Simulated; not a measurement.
# Germanium under uniaxial strain along [110]

How do the gap, the valleys and the masses of Germanium change under stress along [110]? The cell was relaxed beforehand at this level; its volume lies 0.7 % over that of the starting entry.

Calculated with an electronic-structure code; DFT r2SCAN, spin-orbit coupling, plane waves, PAW; PAW set soft_1.

## 1. Set-up

Symmetry: Fd-3m, No. 227, cubic system. The conventional cell has a = 5.671 Å, b = 5.671 Å, c = 5.671 Å, α = 90.00°, β = 90.00°, γ = 90.00°. Ge has 4 Ge at 2.46 Å nearest.

## 2. Tight relaxation

The runs that follow take small differences, which need a base closer to rest than an ordinary relaxation gives.

Input file input.yaml:

```yaml
crystal:
  lattice:
    - [0.0, 2.8356555598, 2.8356555598]
    - [2.8356555598, 0.0, 2.8356555598]
    - [2.8356555598, 2.8356555598, 0.0]
  atoms:
    - { symbol: Ge, position: [0.5, 0.5, 0.5] }
    - { symbol: Ge, position: [0.75, 0.75, 0.75] }
kpoints:
  mp_grid: { grid: [8, 8, 8] }
hamiltonian:
  xc: r2scan
  pseudopotentials: { kind: paw_fr, paw: { folder: soft_1 } }
scf:
  occupations: { method: fixed }
output:
  forces: true
  stress: true
  eigenvalues: true
magnetization:
  noncollinear: true
  spin_orbit: true
relax:
  adjacent_minimum: "off"
  f_tol: 0.001
  max_steps: 60
  cell: { stress_tol: 0.01 }
```

Command:

```
> dft run input.yaml --threads 4 --pin off --max-ram 9216MiB --backend cpu --events-out ev --progress --plain --runs-dir out
```

Numbers of over 12 decimals in the logs are rounded to 6 here.

Output:

```text
Engine: dft, x86_64-unknown-linux-gnu
Pseudopotentials: kind: paw_fr
Pseudopotential: Ge, paw, valence charge 14, recommended cutoff 500 eV (meta_gga), soft_1/Ge.paw
Functional definition: r2SCAN
  parameter k0 = 0.174
  parameter k1 = 0.065
  parameter a1 = 4.9479
  exchange = r2scan_x(k0 = k0, k1 = k1, a1 = a1)
  correlation = r2scan_c
[...]
F+E_penalty+E_count = -8600.35676706 eV   max|allowed force component| = 1.156e-18 eV/Å   (the final SCF, on the basis selected at the relaxed cell)
  cell:  # Å, volume = 45.6027 Å³
    - [0.0, 2.8356555598, 2.8356555598]
    - [2.8356555598, 0.0, 2.8356555598]
    - [2.8356555598, 2.8356555598, 0.0]
  atoms:
    - { symbol: Ge, position: [0.500000, 0.500000, 0.500000] }
    - { symbol: Ge, position: [0.75, 0.75, 0.75] }
[key lines of the parts left out:]
SCF converged after 6 iterations
Magnetization: |M| = 0.0000 μB,  M = (+0.0000, +0.0000, +0.0000) μB
Free energy (F): -8600.356767 eV
Fermi energy:    8.346017 eV
P = ⅓ Tr σ = 0.0019 GPa (0.019 kbar)
```

Wall time 19 s (4 threads of Intel Xeon at 2.50GHz (Skylake/Cascade Lake), shared host); peak memory 0.69 GiB.

Little changed from the start: no atom moved by 0.005 Å and no cell edge by 0.1 %.

Numbers from this step:

```yaml
free_energy: -8600.3568 eV
pressure: 0.001873 GPa
energy_per_atom: -4300.1784 eV
volume_per_atom: 22.80 Å³/atom
vbm_k: 0, 0, 0
cbm_k: 0, 0, 0
gap_on_the_ground_state_mesh: 0.2814 eV
direct_gap_on_the_ground_state_mesh: 0.2814 eV
```

## 3. Cell, strain +0 %

A self-consistent run at this geometry gives its density, potential and energy.

The unstrained member of the series.

Edit input.yaml of step 2 so:

```diff
@@ -14,3 +14,3 @@
 scf:
-  occupations: { method: fixed }
+  occupations: { method: gaussian, width: 0.02 }
 output:
@@ -22,6 +22 @@
   spin_orbit: true
-relax:
-  adjacent_minimum: "off"
-  f_tol: 0.001
-  max_steps: 60
-  cell: { stress_tol: 0.01 }
```

Output:

```text
[...]
Crystal: 2 atoms, lattice volume = 45.603 Å³
Basis set: ecut = 500 eV, 1139 PW (Γ), exchange–correlation on 120×120×120 points (64 copies of the dense FFT grid, shifted against one another)
Bands: 36, of which v1, the nominal top of the filled ones, is band 28 counted from 1 (27 counted from 0)
[...]
k-point 0: bands = [... 24 lower, 8.3460, 8.3460, 8.3460, 8.3460, 8.6273, 8.6273, 10.8360, 10.8360, ... 4 higher]
  k-point 1: bands = [... 24 lower, 7.8090, 7.8090, 7.9951, 7.9951, 9.5470, 9.5470, 11.3729, 11.3729, ... 4 higher]
  k-point 2: bands = [... 24 lower, 7.2375, 7.2375, 7.4202, 7.4202, 9.1835, 9.1835, 12.0461, 12.0461, ... 4 higher]
  k-point 28: bands = [... 24 lower, 4.1961, 4.1961, 4.2702, 4.2702, 12.8524, 12.8524, 12.9853, 12.9853, ... 4 higher]
[key lines of the parts left out:]
SCF converged after 6 iterations
Magnetization: |M| = 0.0000 μB,  M = (+0.0000, +0.0000, +0.0000) μB
Free energy (F): -8600.356767 eV
Fermi energy:    8.487133 eV
P = ⅓ Tr σ = 0.0018 GPa (0.018 kbar)
```

It took 8.2 s on 4 threads; peak memory 0.65 GiB; 27 s of CPU time.

The pressure is 0.00 GPa.

The run ends at a pressure of 0.00 GPa.

## 4. Band edges, strain +0 %

The curvature is taken from levels at small steps around each extremum, in 13 directions and at two step lengths.

input.yaml, the sections that differ from step 3:

```yaml
scf:
  occupations: { method: gaussian, width: 0.01 }
  n_extra_bands: 16
output:
  eigenvalues: true
  eigenstates:
    kpoints:
      - [0.0, 0.0, 0.0]
      - [0.0, 0.003610469, 0.003610469]
      - [0.003610469, 0.0, 0.003610469]
      - [0.003610469, 0.003610469, 0.0]
      - [0.002552987, 0.002552987, 0.005105974]
      - [-0.002552987, 0.002552987, 0.0]
      - [0.002552987, 0.005105974, 0.002552987]
      - [-0.002552987, 0.0, 0.002552987]
      [... 204 more points cut here ...]
checkpoint:
  read: start.run
  write: ck
  compress: false
  write_wavefunctions: false
  write_every: 100000
# crystal, kpoints, hamiltonian, magnetization: as in step 3
```

Output:

```text
[...]
Crystal: 2 atoms, lattice volume = 45.603 Å³
Basis set: ecut = 500 eV, 1139 PW (Γ), exchange–correlation on 120×120×120 points (64 copies of the dense FFT grid, shifted against one another)
Bands: 44, of which v1, the nominal top of the filled ones, is band 28 counted from 1 (27 counted from 0)
Symmetry: 48 space group operations + 48 with time reversal
[...]
k-point 0: bands = [... 24 lower, 8.3460, 8.3460, 8.3460, 8.3460, 8.6274, 8.6274, 10.8360, 10.8360, ... 12 higher]
  k-point 1: bands = [... 24 lower, 7.8090, 7.8090, 7.9951, 7.9951, 9.5471, 9.5471, 11.3729, 11.3729, ... 12 higher]
  k-point 2: bands = [... 24 lower, 7.2375, 7.2375, 7.4202, 7.4202, 9.1835, 9.1835, 12.0461, 12.0461, ... 12 higher]
  k-point 28: bands = [... 24 lower, 4.1961, 4.1961, 4.2702, 4.2702, 12.8525, 12.8525, 12.9854, 12.9854, ... 12 higher]
[key lines of the parts left out:]
SCF converged after 2 iterations
Magnetization: |M| = 0.0000 μB,  M = (+0.0000, +0.0000, +0.0000) μB
Free energy (F): -8600.356767 eV
Fermi energy:    8.486799 eV
```

It took 43 s on 4 threads; peak memory 0.88 GiB; 2.8 min of CPU time.

Principal masses from central differences at 0.008 and 0.03 1/Å; none where several bands meet, where no mass tensor could be fitted or where the gap at the point is too small for a parabola. Band extrema:

| band | point | k1 | k2 | k3 | valleys in the zone | degeneracy | E - E_VBM (eV) | direct gap there (eV) | m1 (m_e) | m2 (m_e) | m3 (m_e) | DOS mass of one valley (m_e) | conductivity mass (m_e) | non-parabolicity (1/eV) |
| --- | --- | --- | --- | --- | --- | --- | --- | --- | --- | --- | --- | --- | --- | --- |
| conduction | Γ | 0 | 0 | 0 | 1 | 2 | 0.2814 | 0.2814 | 0.0162 | 0.0162 | 0.0162 | 0.0162 | 0.0162 | 3 |
| conduction | L | 0 | 0 | -0.5 | 4 | 2 | 0.3479 | 1.824 | 0.0793 | 0.0793 | 1.66 | 0.218 | 0.116 | 0.5 |
| conduction | Γ-X | 0 | 0.4017 | 0.4017 | 6 | 2 | 0.6955 | 3.809 | 0.185 | 0.185 | 0.907 | 0.315 | 0.252 | - |
| valence | Γ | 0 | 0 | 0 | 1 | 4 | 0 | 0.2814 | - | - | - | - | - | - |

The gap is 0.281 eV.

## 5. Cell, strain -0.5 %

The strain along the axis is imposed. The two axes across it are adjusted in a few runs until their stresses vanish, with the ions relaxed where symmetry leaves them free; the last run is shown.

The cell differs from the one that the last finished run ended in (c 4.010 → 3.990 Å; other edges change by under 0.2 %).

input.yaml, the sections that differ from step 4:

```yaml
crystal:
  lattice:
    - [-0.0073155594, 2.8287928414, 2.8405315349]
    - [2.8287928414, -0.0073155594, 2.8405315349]
    - [2.821477282, 2.821477282, 0.0]
  atoms:
    - { symbol: Ge, position: [0.5, 0.5, 0.5] }
    - { symbol: Ge, position: [0.75, 0.75, 0.75] }
scf:
  occupations: { method: gaussian, width: 0.02 }
output:
  forces: true
  stress: true
  eigenvalues: true
relax:
  adjacent_minimum: "off"
  f_tol: 0.001
  max_steps: 60
# kpoints, hamiltonian, magnetization: as in step 4
# checkpoint: removed
```

Output:

```text
[...]
k-point 94: bands = [... 24 lower, 5.0717, 5.0717, 5.1349, 5.1349, 9.2639, 9.2639, 9.3509, 9.3509, ... 4 higher]
--- Relaxed structure (3 steps of the walk, 3 accepted, 0 SCFs on fresh bases) ---
  F+E_penalty+E_count = -8600.35626992 eV   max|allowed force component| = 9.750e-4 eV/Å
  atoms:
    - { symbol: Ge, position: [0.499682, 0.499682, 0.500318] }
    - { symbol: Ge, position: [0.750318, 0.750318, 0.749682] }
[key lines of the parts left out:]
SCF converged after 2 iterations
Magnetization: |M| = 0.0000 μB,  M = (+0.0000, +0.0000, +0.0000) μB
Free energy (F): -8600.356270 eV
Fermi energy:    8.552419 eV
P = ⅓ Tr σ = 0.2300 GPa (2.300 kbar)
```

Run time: 67 s. Hardware: 4 threads; peak memory 0.82 GiB.

No atom moved by 0.005 Å in the relaxation.

With a free strain of +0.02 % and +0.17 %, built into this cell, the stress on the free axes is gone.

## 6. Band edges, strain -0.5 %

Input file input.yaml:

```yaml
crystal:
  lattice:
    - [-0.0073155594, 2.8287928414, 2.8405315349]
    - [2.8287928414, -0.0073155594, 2.8405315349]
    - [2.821477282, 2.821477282, 0.0]
  atoms:
    - { symbol: Ge, position: [0.4996819844, 0.4996819844, 0.5003180156] }
    - { symbol: Ge, position: [0.7503180156, 0.7503180156, 0.7496819844] }
kpoints:
  mp_grid: { grid: [8, 8, 8] }
hamiltonian:
  xc: r2scan
  pseudopotentials: { kind: paw_fr, paw: { folder: soft_1 } }
scf:
  occupations: { method: gaussian, width: 0.01 }
  n_extra_bands: 16
output:
  eigenvalues: true
  eigenstates:
    kpoints:
      - [0.0, 0.0, 0.0]
      - [-9.314e-06, 0.003601731, 0.003592416]
      - [0.003601731, -9.314e-06, 0.003592416]
      - [0.003616677, 0.003616677, 0.0]
      - [0.002540222, 0.002540222, 0.005080444]
      - [-0.002553395, 0.002553395, 0.0]
      - [0.002550791, 0.005104185, 0.002540222]
      - [-0.002563963, -1.0569e-05, 0.002540222]
      [... 310 more points cut here ...]
magnetization:
  noncollinear: true
  spin_orbit: true
checkpoint:
  read: start.run
  write: ck
  compress: false
  write_wavefunctions: false
  write_every: 100000
```

Output:

```text
[...]
Crystal: 2 atoms, lattice volume = 45.460 Å³
Basis set: ecut = 500 eV, 1163 PW (Γ), exchange–correlation on 120×120×120 points (64 copies of the dense FFT grid, shifted against one another)
Bands: 44, of which v1, the nominal top of the filled ones, is band 28 counted from 1 (27 counted from 0)
Symmetry: 8 space group operations + 8 with time reversal
[...]
k-point 0: bands = [... 24 lower, 8.3705, 8.3705, 8.4069, 8.4069, 8.6980, 8.6980, 10.8764, 10.8764, ... 12 higher]
  k-point 1: bands = [... 24 lower, 7.8397, 7.8397, 8.0257, 8.0257, 9.5851, 9.5851, 11.4076, 11.4076, ... 12 higher]
  k-point 2: bands = [... 24 lower, 7.2634, 7.2634, 7.4464, 7.4464, 9.2121, 9.2121, 12.0853, 12.0853, ... 12 higher]
  k-point 94: bands = [... 24 lower, 5.0717, 5.0717, 5.1349, 5.1349, 9.2639, 9.2639, 9.3509, 9.3509, ... 12 higher]
[key lines of the parts left out:]
SCF converged after 2 iterations
Magnetization: |M| = 0.0000 μB,  M = (+0.0000, +0.0000, +0.0000) μB
Free energy (F): -8600.356270 eV
Fermi energy:    8.552419 eV
```

Elapsed: 90 s, on 4 threads; peak memory 1.1 GiB.

Principal masses from central differences at 0.008 and 0.03 1/Å; none where several bands meet, where no mass tensor could be fitted or where the gap at the point is too small for a parabola; none for the valence maximum, since another band lies close below it and the curvature changes within a few kT or between the two step lengths. Band extrema:

| band | point | k1 | k2 | k3 | valleys in the zone | degeneracy | E - E_VBM (eV) | direct gap there (eV) | m1 (m_e) | m2 (m_e) | m3 (m_e) | DOS mass of one valley (m_e) | conductivity mass (m_e) | non-parabolicity (1/eV) |
| --- | --- | --- | --- | --- | --- | --- | --- | --- | --- | --- | --- | --- | --- | --- |
| conduction | Γ | 0 | 0 | 0 | 1 | 2 | 0.2911 | 0.2911 | 0.0168 | 0.0174 | 0.0184 | 0.0175 | 0.0175 | 2.8 |
| conduction | L | 0 | 0.5 | 0 | 2 | 2 | 0.3668 | 1.849 | 0.0792 | 0.0806 | 1.66 | 0.22 | 0.117 | 0.5 |
| conduction | L | 0 | 0 | 0.5 | 2 | 2 | 0.3106 | 1.824 | 0.0792 | 0.0793 | 1.65 | 0.218 | 0.116 | 0.5 |
| conduction | Γ-X | 0 | 0.403 | 0.403 | 4 | 2 | 0.6586 | 3.816 | 0.185 | 0.186 | 0.904 | 0.315 | 0.252 | - |
| conduction | Γ-X | 0.4042 | 0.4042 | 0 | 2 | 2 | 0.6979 | 3.806 | 0.173 | 0.2 | 0.92 | 0.317 | 0.253 | - |
| valence | Γ | 0 | 0 | 0 | 1 | 2 | 0 | 0.2911 | - | - | - | - | - | - |

The gap is 0.291 eV, +10 meV against the first member of the series.

## 7. Cell, strain +0.5 %

The cell differs from the one that the last finished run ended in (c 3.990 → 4.030 Å, α 60.2 → 59.8°, β 60.2 → 59.8°; other edges change by under 0.2 %).

input.yaml, the sections that differ from step 6:

```yaml
crystal:
  lattice:
    - [0.0073155594, 2.8425182782, 2.8307795847]
    - [2.8425182782, 0.0073155594, 2.8307795847]
    - [2.8498338376, 2.8498338376, 0.0]
  atoms:
    - { symbol: Ge, position: [0.5, 0.5, 0.5] }
    - { symbol: Ge, position: [0.75, 0.75, 0.75] }
scf:
  occupations: { method: gaussian, width: 0.02 }
output:
  forces: true
  stress: true
  eigenvalues: true
relax:
  adjacent_minimum: "off"
  f_tol: 0.001
  max_steps: 60
# kpoints, hamiltonian, magnetization: as in step 6
# checkpoint: removed
```

Output:

```text
[...]
Crystal: 2 atoms, lattice volume = 45.745 Å³
Basis set: ecut = 500 eV, 1175 PW (Γ), exchange–correlation on 120×120×120 points (64 copies of the dense FFT grid, shifted against one another)
Bands: 36, of which v1, the nominal top of the filled ones, is band 28 counted from 1 (27 counted from 0)
[...]
k-point 94: bands = [... 24 lower, 4.9730, 4.9730, 5.0344, 5.0344, 9.1425, 9.1425, 9.2273, 9.2273, ... 4 higher]
--- Relaxed structure (4 steps of the walk, 4 accepted, 0 SCFs on fresh bases) ---
  F+E_penalty+E_count = -8600.35628381 eV   max|allowed force component| = 4.706e-6 eV/Å
  atoms:
    - { symbol: Ge, position: [0.500308, 0.500308, 0.499692] }
    - { symbol: Ge, position: [0.749692, 0.749692, 0.750308] }
[key lines of the parts left out:]
SCF converged after 2 iterations
Magnetization: |M| = 0.0000 μB,  M = (+0.0000, +0.0000, +0.0000) μB
Free energy (F): -8600.356284 eV
Fermi energy:    8.438156 eV
P = ⅓ Tr σ = -0.2198 GPa (-2.198 kbar)
```

It took 1.7 min on 4 threads; peak memory 0.82 GiB; 6.4 min of CPU time.

No atom moved by 0.005 Å in the relaxation.

With a free strain of -0.02 % and -0.17 %, built into this cell, the stress on the free axes is gone.

## 8. Band edges, strain +0.5 %

Input file input.yaml:

```yaml
crystal:
  lattice:
    - [0.0073155594, 2.8425182782, 2.8307795847]
    - [2.8425182782, 0.0073155594, 2.8307795847]
    - [2.8498338376, 2.8498338376, 0.0]
  atoms:
    - { symbol: Ge, position: [0.5003079087, 0.5003079087, 0.4996920913] }
    - { symbol: Ge, position: [0.7496920913, 0.7496920913, 0.7503079087] }
kpoints:
  mp_grid: { grid: [8, 8, 8] }
hamiltonian:
  xc: r2scan
  pseudopotentials: { kind: paw_fr, paw: { folder: soft_1 } }
scf:
  occupations: { method: gaussian, width: 0.01 }
  n_extra_bands: 16
output:
  eigenvalues: true
  eigenstates:
    kpoints:
      - [0.0, 0.0, 0.0]
      - [9.314e-06, 0.003619207, 0.003628521]
      - [0.003619207, 9.314e-06, 0.003628521]
      - [0.003604261, 0.003604261, 0.0]
      - [0.002565752, 0.002565752, 0.005131504]
      - [-0.002552579, 0.002552579, 0.0]
      - [0.002555183, 0.005107763, 0.002565752]
      - [-0.002542011, 1.0569e-05, 0.002565752]
      [... 310 more points cut here ...]
magnetization:
  noncollinear: true
  spin_orbit: true
checkpoint:
  read: start.run
  write: ck
  compress: false
  write_wavefunctions: false
  write_every: 100000
```

Output:

```text
[...]
Crystal: 2 atoms, lattice volume = 45.745 Å³
Basis set: ecut = 500 eV, 1175 PW (Γ), exchange–correlation on 120×120×120 points (64 copies of the dense FFT grid, shifted against one another)
Bands: 44, of which v1, the nominal top of the filled ones, is band 28 counted from 1 (27 counted from 0)
Symmetry: 8 space group operations + 8 with time reversal
[...]
k-point 0: bands = [... 24 lower, 8.2901, 8.2901, 8.3215, 8.3215, 8.5549, 8.5549, 10.7921, 10.7921, ... 12 higher]
  k-point 1: bands = [... 24 lower, 7.7787, 7.7787, 7.9648, 7.9648, 9.5083, 9.5083, 11.3306, 11.3306, ... 12 higher]
  k-point 2: bands = [... 24 lower, 7.2118, 7.2118, 7.3947, 7.3947, 9.1553, 9.1553, 12.0044, 12.0044, ... 12 higher]
  k-point 94: bands = [... 24 lower, 4.9729, 4.9729, 5.0344, 5.0344, 9.1425, 9.1425, 9.2273, 9.2273, ... 12 higher]
[key lines of the parts left out:]
SCF converged after 2 iterations
Magnetization: |M| = 0.0000 μB,  M = (+0.0000, +0.0000, +0.0000) μB
Free energy (F): -8600.356284 eV
Fermi energy:    8.438157 eV
```

It took 94 s on 4 threads; peak memory 1.1 GiB; 6.1 min of CPU time.

Principal masses from central differences at 0.008 and 0.03 1/Å; none where several bands meet, where no mass tensor could be fitted or where the gap at the point is too small for a parabola; none for the valence maximum, since another band lies close below it and the curvature changes within a few kT or between the two step lengths. Band extrema:

| band | point | k1 | k2 | k3 | valleys in the zone | degeneracy | E - E_VBM (eV) | direct gap there (eV) | m1 (m_e) | m2 (m_e) | m3 (m_e) | DOS mass of one valley (m_e) | conductivity mass (m_e) | non-parabolicity (1/eV) |
| --- | --- | --- | --- | --- | --- | --- | --- | --- | --- | --- | --- | --- | --- | --- |
| conduction | Γ | 0 | 0 | 0 | 1 | 2 | 0.2334 | 0.2334 | 0.014 | 0.0148 | 0.0155 | 0.0148 | 0.0147 | 3.3 |
| conduction | L | 0 | 0.5 | 0 | 2 | 2 | 0.2922 | 1.79 | 0.0781 | 0.0792 | 1.65 | 0.217 | 0.115 | 0.52 |
| conduction | L | 0 | 0 | 0.5 | 2 | 2 | 0.3491 | 1.822 | 0.0792 | 0.0793 | 1.66 | 0.219 | 0.116 | 0.51 |
| conduction | Γ-X | 0 | 0.4033 | 0.4033 | 4 | 2 | 0.6967 | 3.811 | 0.186 | 0.186 | 0.908 | 0.315 | 0.253 | - |
| conduction | Γ-X | 0.4033 | 0.4033 | 0 | 2 | 2 | 0.6537 | 3.774 | 0.175 | 0.2 | 0.913 | 0.317 | 0.254 | - |
| valence | Γ | 0 | 0 | 0 | 1 | 2 | 0 | 0.2334 | - | - | - | - | - | - |

The gap is 0.233 eV, -48 meV against the first member of the series.

## 9. Cell, strain -1 %

The cell differs from the one that the last finished run ended in (c 4.030 → 3.970 Å, α 59.8 → 60.3°, β 59.8 → 60.3°; other edges change by under 0.2 %).

input.yaml, the sections that differ from step 8:

```yaml
crystal:
  lattice:
    - [-0.0146311188, 2.821930123, 2.84540751]
    - [2.821930123, -0.0146311188, 2.84540751]
    - [2.8072990042, 2.8072990042, 0.0]
  atoms:
    - { symbol: Ge, position: [0.5, 0.5, 0.5] }
    - { symbol: Ge, position: [0.75, 0.75, 0.75] }
scf:
  occupations: { method: gaussian, width: 0.02 }
output:
  forces: true
  stress: true
  eigenvalues: true
relax:
  adjacent_minimum: "off"
  f_tol: 0.001
  max_steps: 60
# kpoints, hamiltonian, magnetization: as in step 8
# checkpoint: removed
```

Output:

```text
[...]
Crystal: 2 atoms, lattice volume = 45.316 Å³
Basis set: ecut = 500 eV, 1167 PW (Γ), exchange–correlation on 120×120×120 points (64 copies of the dense FFT grid, shifted against one another)
Bands: 36, of which v1, the nominal top of the filled ones, is band 28 counted from 1 (27 counted from 0)
[...]
k-point 94: bands = [... 24 lower, 5.0909, 5.0909, 5.2184, 5.2184, 9.2828, 9.2828, 9.4576, 9.4576, ... 4 higher]
--- Relaxed structure (4 steps of the walk, 4 accepted, 0 SCFs on fresh bases) ---
  F+E_penalty+E_count = -8600.35475428 eV   max|allowed force component| = 4.542e-6 eV/Å
  atoms:
    - { symbol: Ge, position: [0.499375, 0.499375, 0.500625] }
    - { symbol: Ge, position: [0.750625, 0.750625, 0.749375] }
[key lines of the parts left out:]
SCF converged after 2 iterations
Magnetization: |M| = 0.0000 μB,  M = (+0.0000, +0.0000, +0.0000) μB
Free energy (F): -8600.354754 eV
Fermi energy:    8.606282 eV
P = ⅓ Tr σ = 0.4649 GPa (4.649 kbar)
```

Elapsed: 99 s, on 4 threads; peak memory 0.81 GiB.

Hardly anything moved in the relaxation; the energy changed by under 0.2 meV an atom.

With a free strain of +0.03 % and +0.34 %, built into this cell, the stress on the free axes is gone.

[end of part 1 of 3]

[Launcher and loader lines and one remark on files are left out of these logs.]

[Logs are printed without paths, hosts, clocks, repeated set-up lines and the standing remarks that a program may print on its own settings, such as how far it seeks lower states.]

[Hosts, paths, dates, database ids (printed as entryN), source tags and the programs' standing remarks are cut or masked in the printed files.]
